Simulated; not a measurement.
## Sensitivity of the G0W0 gap of Cu2O (Cuprite)

A base run on Cu2O (Cuprite), then changed inputs.

Main program and level: unnamed code; G0W0 on LDA, plane waves, PAW.

The database entry behind the starting cell differs from later determinations by our own check (0.1 to 0.3 % short, probably kX units), so it need not match the best structure at ambient conditions.

In doubt: one-shot GW on d or f shells is unsure, so the values of those runs are not to be relied on.

### 1. The structure

It takes space group Pn-3m (No. 224, cubic). Conventional cell: a = 4.260 Å, b = 4.260 Å, c = 4.260 Å, α = 90.00°, β = 90.00°, γ = 90.00°. Nearest to Cu lie 2 O at 1.84 Å. O has 4 Cu at 1.84 Å nearest. Farther neighbours and most contacts between anions are not listed.

The cell and positions come from the Crystallography Open Database and are kept as given unless a step says otherwise. The default PAW set here is soft_2. Its files were made with PBE.

### 2. The base run: 4×4×4 mesh, 100 empty bands, screening to 69 eV

G0W0 replaces the xc potential by the self-energy, built once from these orbitals. Only a window of levels is corrected, while the sums run over the empty bands that the input names.

The input, input.yaml:

```yaml
crystal:
  lattice:
    - [4.26, 0.0, 0.0]
    - [0.0, 4.26, 0.0]
    - [0.0, 0.0, 4.26]
  atoms:
    - { symbol: Cu, position: [0.25, 0.25, 0.25] }
    - { symbol: Cu, position: [0.25, 0.75, 0.75] }
    - { symbol: Cu, position: [0.75, 0.75, 0.25] }
    - { symbol: Cu, position: [0.75, 0.25, 0.75] }
    - { symbol: O, position: [0.0, 0.0, 0.0] }
    - { symbol: O, position: [0.5, 0.5, 0.5] }
kpoints:
  mp_grid: { grid: [4, 4, 4] }
hamiltonian:
  xc: lda
scf:
  occupations: { method: fixed }
gw:
  n_empty_bands: 100
  ecut_chi: 69
  qp_bands: [v2, c2]
  qp_kpoints: band_edges
  screening: { model: contour_deformation }
```

Run with:

```bash
$ dft run input.yaml --threads 3 --pin off --max-ram 92160MiB --backend cuda --events-out ev --progress --plain --runs-dir out --devices 1 --max-vram 13GiB  # rebuilt from the run's record
```

Numbers of over 12 decimals in the logs are rounded to 6 here.

Output:

```text
GPUs: using 1 of 1 available (devices: 1).
Engine: dft, x86_64-unknown-linux-gnu
Pseudopotentials: kind: paw
Pseudopotential: Cu, paw, valence charge 19, recommended cutoff 420 eV (normal), Cu.paw
Pseudopotential: O, paw, valence charge 6, recommended cutoff 420 eV (normal), O.paw
Functional definition: SPW92
  exchange = slater_x
  correlation = pw_c
device memory: the entry about to start is reckoned to put 1.6 GiB on a device that reports 56.7 GiB free (of which the cap on the GPU budget leaves the run 13.0 GiB)
GPU FFT provider: cuFFT
GPU libraries: cuBLAS 13.8.2, cuFFT 12.4.0, cuSOLVER 12.3.4
Crystal: 6 atoms, lattice volume = 77.309 Å³
Basis set: ecut = 420 eV, 1503 PW (Γ)
Bands: 53, of which v1, the nominal top of the filled ones, is band 44 counted from 1 (43 counted from 0)
Symmetry: 48 space group operations
Space group: Pn-3m (ITA 224), of the structure as read, at distance tolerance 4.3e-5 Å
k-points: 10 of 64
Non-local potential: Cu, projectors of the file, l = 0: 3, l = 1: 2, l = 2: 3, l = 3: 1
Non-local potential: O, projectors of the file, l = 0: 2, l = 1: 2, l = 2: 1
PAW form: soft (Blöchl's): semilocal exchange-correlation on the pseudo side does not see the compensation charge
PAW frozen core: Cu, regenerated for the run's functional, and the local potential with it (the file was generated under x = pbe(κ = 0.804, μ = 0.219515), c = pbe(β = 0.066725))
PAW frozen core: O, regenerated for the run's functional, and the local potential with it (the file was generated under x = pbe(κ = 0.804, μ = 0.219515), c = pbe(β = 0.066725))
PAW one-centre angular grid: Cu, 590 points (default); XC on 64 Gauss nodes
PAW one-centre angular grid: O, 110 points (default); XC on 64 Gauss nodes
Initial density: superposition of atomic densities (neutral atoms: chi_scale 0, normalization atom), corrected by the library's trained network
Initial wavefunctions: pseudopotential atomic-orbital guess
GPU buffer pool allocated for 27000 grid points (all kernels)
GPU transforms: local potential and band sums: pruned to the plane-wave sphere, on 30×30×30
Functional: x = slater, c = lda
SCF iter   1: F=—  HF=-27330.521978 eV  |F-HF|=—  |Δ(HF+E_count)|=         —  Δρ=2.32e-2  dr2=2.48e-1  ethr=1.77e-3  ⟨swp⟩=4.8  Hψ=1717  notcnv=0  defer=61
preconditioner: auto → Resta (q_TF=auto, 2.788 Å⁻¹)  ε∞=11.2  [insulator: Δε(μ)=0.528 eV  Ē_g=9.880 eV  n_scr=26 (ndim 8)  ℏωp=31.6 eV  f_vac=0.023  ε∞_Penn≈11.2]
SCF iter   2: F=—  HF=-27330.482904 eV  |F-HF|=—  |Δ(HF+E_count)|=   3.91e-2  Δρ=1.11e-2  dr2=5.59e-2  ethr=2.82e-4  ⟨swp⟩=2.0  Hψ=898  notcnv=0  defer=63
SCF iter   3: F=—  HF=-27330.462565 eV  |F-HF|=—  |Δ(HF+E_count)|=   2.03e-2  Δρ=5.08e-3  dr2=9.51e-3  ethr=6.35e-5  ⟨swp⟩=2.1  Hψ=885  notcnv=0  defer=65
[...]
E_paw        = -6679.450967  (= ΣΔE_a)
  E_vpaw       = -1903.035078  (= ΣTr[D̂ρ^β])
  E_aug_tail   = 0.005858  (compensation charges beyond the density's cutoff)
  E_ewald      = -12250.259150
  E_core_change = 1.992483  (= ΣΔE_core)
  E_smearing   = -0.000000  (= −TS)
  E_closure    = -0.000000  (closes the sum)
  Σ components = -27330.460432   (vs F -27330.460432, Δ=0.00e0)
--- Band table (eV; the first three rows and the last of 10) ---
  k-point 0: bands = [... 40 lower, 8.9894, 10.5412, 10.5412, 10.5412, 11.0787, 11.7399, 11.7399, 18.3858, ... 5 higher]
  k-point 1: bands = [... 40 lower, 8.9992, 9.1719, 10.3877, 10.3877, 11.6062, 12.6618, 13.1196, 17.4903, ... 5 higher]
  k-point 2: bands = [... 40 lower, 9.3586, 9.3586, 10.1325, 10.1325, 12.7987, 12.7987, 14.7433, 14.7433, ... 5 higher]
  k-point 9: bands = [... 40 lower, 9.5258, 9.9741, 9.9741, 9.9741, 12.9559, 12.9559, 12.9559, 15.3829, ... 5 higher]
--- G₀W₀: contour deformation, 8 samples at zero and on the imaginary axis and 2 off it, 64 q-points, 100 empty bands' worth ---
  eigenvalues of the whole cell's RPA ε∞ on this k-mesh (on a slab, of 1 + 4πα/V) = 11.4253, 11.4253, 11.4253; static W/v taken at q = 0 is 0.087525
  bands read: the sum over 144 bands ends inside a degenerate multiplet in 3 slots, whose members it reads at an even weight; the widest, k=0: bands 143 to 145 (counted from 1) at 2/3 each
  gw.qp_kpoints: band_edges: 8 of 10 stored k-points solved, in 1 pass; an edge of the gap read off the rows below is read off those points alone
    valence top: of the k-points left out ik 4 came nearest to being solved in a further pass, in band 43 (counted from 1, as in the quasiparticle table): it holds the edge there only if its correction is more favourable than any solved in that band by at least 0.371 eV; those differ by 0.303 eV
    conduction bottom: of the k-points left out ik 4 came nearest to being solved in a further pass, in band 46 (counted from 1, as in the quasiparticle table): it holds the edge there only if its correction is more favourable than any solved in that band by at least 1.317 eV; those differ by 0.390 eV
    ik  band        ε_KS         Σx   Σc(E_QP)       V_xc       Z   E_QP_lin       E_QP  E_QP is
     0    43     10.5412   -41.0392     6.2219   -34.7248  0.6643    10.4485    10.4488  root
     0    44     10.5412   -41.0392     6.2219   -34.7248  0.6643    10.4485    10.4488  root
     0    45     11.0787   -31.0390    -1.5914   -33.4256  0.6837    11.8937    11.8740  root
     0    46     11.7399    -6.9296    -3.4793   -10.8428  0.7693    12.1796    12.1738  root
     1    43     10.3877   -40.7790     6.2214   -34.4873  0.6611    10.3172    10.3174  root
     1    44     10.3877   -40.7790     6.2214   -34.4873  0.6611    10.3172    10.3174  root
     1    45     11.6062   -28.2349    -2.0701   -31.1167  0.6907    12.4422    12.4179  root
     1    46     12.6618   -10.1361    -3.2312   -13.7890  0.7555    13.0893    13.0835  root
[...]
9    43      9.9741   -41.5416     6.9969   -34.3285  0.6497     9.7556     9.7578  root
     9    44      9.9741   -41.5416     6.9969   -34.3285  0.6497     9.7556     9.7578  root
     9    45     12.9559    -9.2536    -3.6622   -13.5911  0.7487    13.6490    13.6312  root
     9    46     12.9559    -9.2536    -3.6622   -13.5911  0.7487    13.6490    13.6312  root
[key lines of the parts left out:]
SCF converged after 8 iterations
Free energy (F): -27330.460432 eV
Fermi energy:    10.541235 eV
```

It took 15 s on 1 × NVIDIA H100 80GB HBM3 (shared by 6 runs) with 3 threads of AMD EPYC 7R13 (Zen 3), shared host; peak memory 1.1 GiB; 11 s of CPU time.

In the SCF lines HF is the Harris–Foulkes energy and dr2 the Hartree energy of the density residual, in eV; the loop may stop once dr2 is under the threshold and the program's other checks hold. Hψ counts applications of the Hamiltonian.

This step gave:

| Quantity | Value |
| --- | --- |
| bands summed | 144 |
| RPA ε∞ on this mesh (eigenvalues) | 11.43, 11.43, 11.43 |
| plane waves in the screening matrix | 93 |
| q-points in the mesh | 64 |
| G0W0 gap on the mesh | 1.425 eV |
| k of the valence top | 0, 0, 0 |
| k of the conduction bottom | 0, 0, 0 |
| starting gap on the mesh | 0.5375 eV |
| Z at the valence top | 0.6643 |
| Z at the conduction bottom | 0.6837 |
| least direct G0W0 gap on the computed points | 1.425 eV |

The gap on the mesh goes from 0.54 eV to 1.43 eV, a correction of +0.89 eV. Between the two edge states, bare exchange in place of the xc potential would open the gap by 8.70 eV, and correlation takes back 7.81 eV.

### 3. Variant: guard bands

input.yaml: that of step 2 with these lines changed.

```diff
@@ -19,4 +19,4 @@
 gw:
-  n_empty_bands: 100
-  ecut_chi: 69
+  n_empty_bands: 125
+  ecut_chi: 80
   qp_bands: [v2, c2]
@@ -24 +24,2 @@
   screening: { model: contour_deformation }
+  n_guard_bands: 12
```

Output:

```text
GPUs: using 1 of 1 available (devices: 1).
[...]
GPU FFT provider: cuFFT
GPU libraries: cuBLAS 13.8.2, cuFFT 12.4.0, cuSOLVER 12.3.4
Crystal: 6 atoms, lattice volume = 77.309 Å³
Basis set: ecut = 420 eV, 1503 PW (Γ)
Bands: 53, of which v1, the nominal top of the filled ones, is band 44 counted from 1 (43 counted from 0)
Symmetry: 48 space group operations
[...]
k-points: 10 of 64
[...]
GPU buffer pool allocated for 27000 grid points (all kernels)
[...]
SCF iter   1: F=—  HF=-27330.521978 eV  |F-HF|=—  |Δ(HF+E_count)|=         —  Δρ=2.32e-2  dr2=2.48e-1  ethr=1.77e-3  ⟨swp⟩=4.8  Hψ=1717  notcnv=0  defer=61
[...]
SCF iter   8: F=-27330.460432 eV  HF=-27330.460432 eV  |F-HF|=3.14e-9  |Δ(HF+E_count)|=   6.67e-8  Δρ=3.90e-6  dr2=1.09e-8  ethr=1.14e-10  ⟨swp⟩=8.2  Hψ=1678  notcnv=0
SCF 1 converged in 8 iterations: F = -27330.460432 eV  dr2 = 1.09e-8
[...]
NSCF: frozen V_eff on 10 k-points
[...]
G₀W₀ screening: q 1/10
[... further progress lines ...]
SCF converged after 8 iterations
Free energy (F): -27330.460432 eV
[...]
Internal energy: -27330.460432 eV  (E = F + TS)
E sigma→0 (E₀):  -27330.460432 eV
Fermi energy:    10.541235 eV
[...]
--- Band table (eV; the first three rows and the last of 10) ---
  k-point 0: bands = [... 40 lower, 8.9894, 10.5412, 10.5412, 10.5412, 11.0787, 11.7399, 11.7399, 18.3858, ... 5 higher]
  k-point 1: bands = [... 40 lower, 8.9992, 9.1719, 10.3877, 10.3877, 11.6062, 12.6618, 13.1196, 17.4903, ... 5 higher]
  k-point 2: bands = [... 40 lower, 9.3586, 9.3586, 10.1325, 10.1325, 12.7987, 12.7987, 14.7433, 14.7433, ... 5 higher]
  k-point 9: bands = [... 40 lower, 9.5258, 9.9741, 9.9741, 9.9741, 12.9559, 12.9559, 12.9559, 15.3829, ... 5 higher]
[...]
0    43     10.5412   -41.0392     6.2801   -34.7248  0.6632    10.5069    10.5070  root
     0    44     10.5412   -41.0392     6.2801   -34.7248  0.6632    10.5069    10.5070  root
     0    45     11.0787   -31.0390    -1.5629   -33.4256  0.6823    11.9240    11.9025  root
     0    46     11.7399    -6.9296    -3.5243   -10.8428  0.7697    12.1332    12.1286  root
     1    43     10.3877   -40.7790     6.2758   -34.4873  0.6601    10.3718    10.3718  root
     1    44     10.3877   -40.7790     6.2758   -34.4873  0.6601    10.3718    10.3718  root
     1    45     11.6062   -28.2349    -2.0502   -31.1167  0.6893    12.4635    12.4378  root
     1    46     12.6618   -10.1361    -3.2591   -13.7890  0.7557    13.0605    13.0556  root
[...]
9    43      9.9741   -41.5416     7.0637   -34.3285  0.6489     9.8235     9.8246  root
     9    44      9.9741   -41.5416     7.0637   -34.3285  0.6489     9.8235     9.8246  root
     9    45     12.9559    -9.2536    -3.7120   -13.5911  0.7485    13.5962    13.5814  root
     9    46     12.9559    -9.2536    -3.7120   -13.5911  0.7485    13.5962    13.5814  root
```

Elapsed: 10 s, on 1 × NVIDIA H100 80GB HBM3 (shared by 6 runs) with 3 threads; peak memory 1.1 GiB; 14 s of CPU time.

The G0W0 gap on the mesh is 1.396 eV.

Against the base:

```
              setting  base  variant
          empty bands   100      125
screening cutoff (eV)    69       80
        n guard bands     -       12
```

```
                                    quantity  variant   base
                    starting gap on the mesh    0.538  0.538
                        G0W0 gap on the mesh    1.396  1.425
least direct G0W0 gap on the computed points    1.396  1.425
                        Z at the valence top    0.663  0.664
                  Z at the conduction bottom    0.682  0.684
```

### 4. What came out

```json
{
 "base": "1.43 eV, 15 s",
 "guard bands": "1.40 eV, 10 s"
}
```

In words: Guard bands: the gap moves by −0.03 eV. The variant differs from the base in empty bands, screening cutoff and n guard bands together, so the change can't be laid to one of them. All runs here use a coarse mesh and modest cutoffs; they test settings and are not final values. The 4×4×4 mesh is coarse for this cell (its supercell is 17 Å along the shortest edge). The RPA ε∞ on it, from the LDA start, is 11.43; such meshes misread the long-range screening, most where the gap is narrow.

[Paths, hosts, dates, memory and timing lines, banners, echoed tables and standing remarks are left out of the program output.]

[Logs are printed without paths, hosts, clocks, repeated set-up lines and the standing remarks that a program may print on its own settings, such as how far it seeks lower states.]

[Runs of the session that timed out or met a known fault of the program may be left out.]

[Cells called generated may have been cut or substituted from an entry of the Crystallography Open Database or the Materials Project.]

[Hosts, paths, dates, database ids (printed as entryN), source tags and the programs' standing remarks are cut or masked in the printed files.]
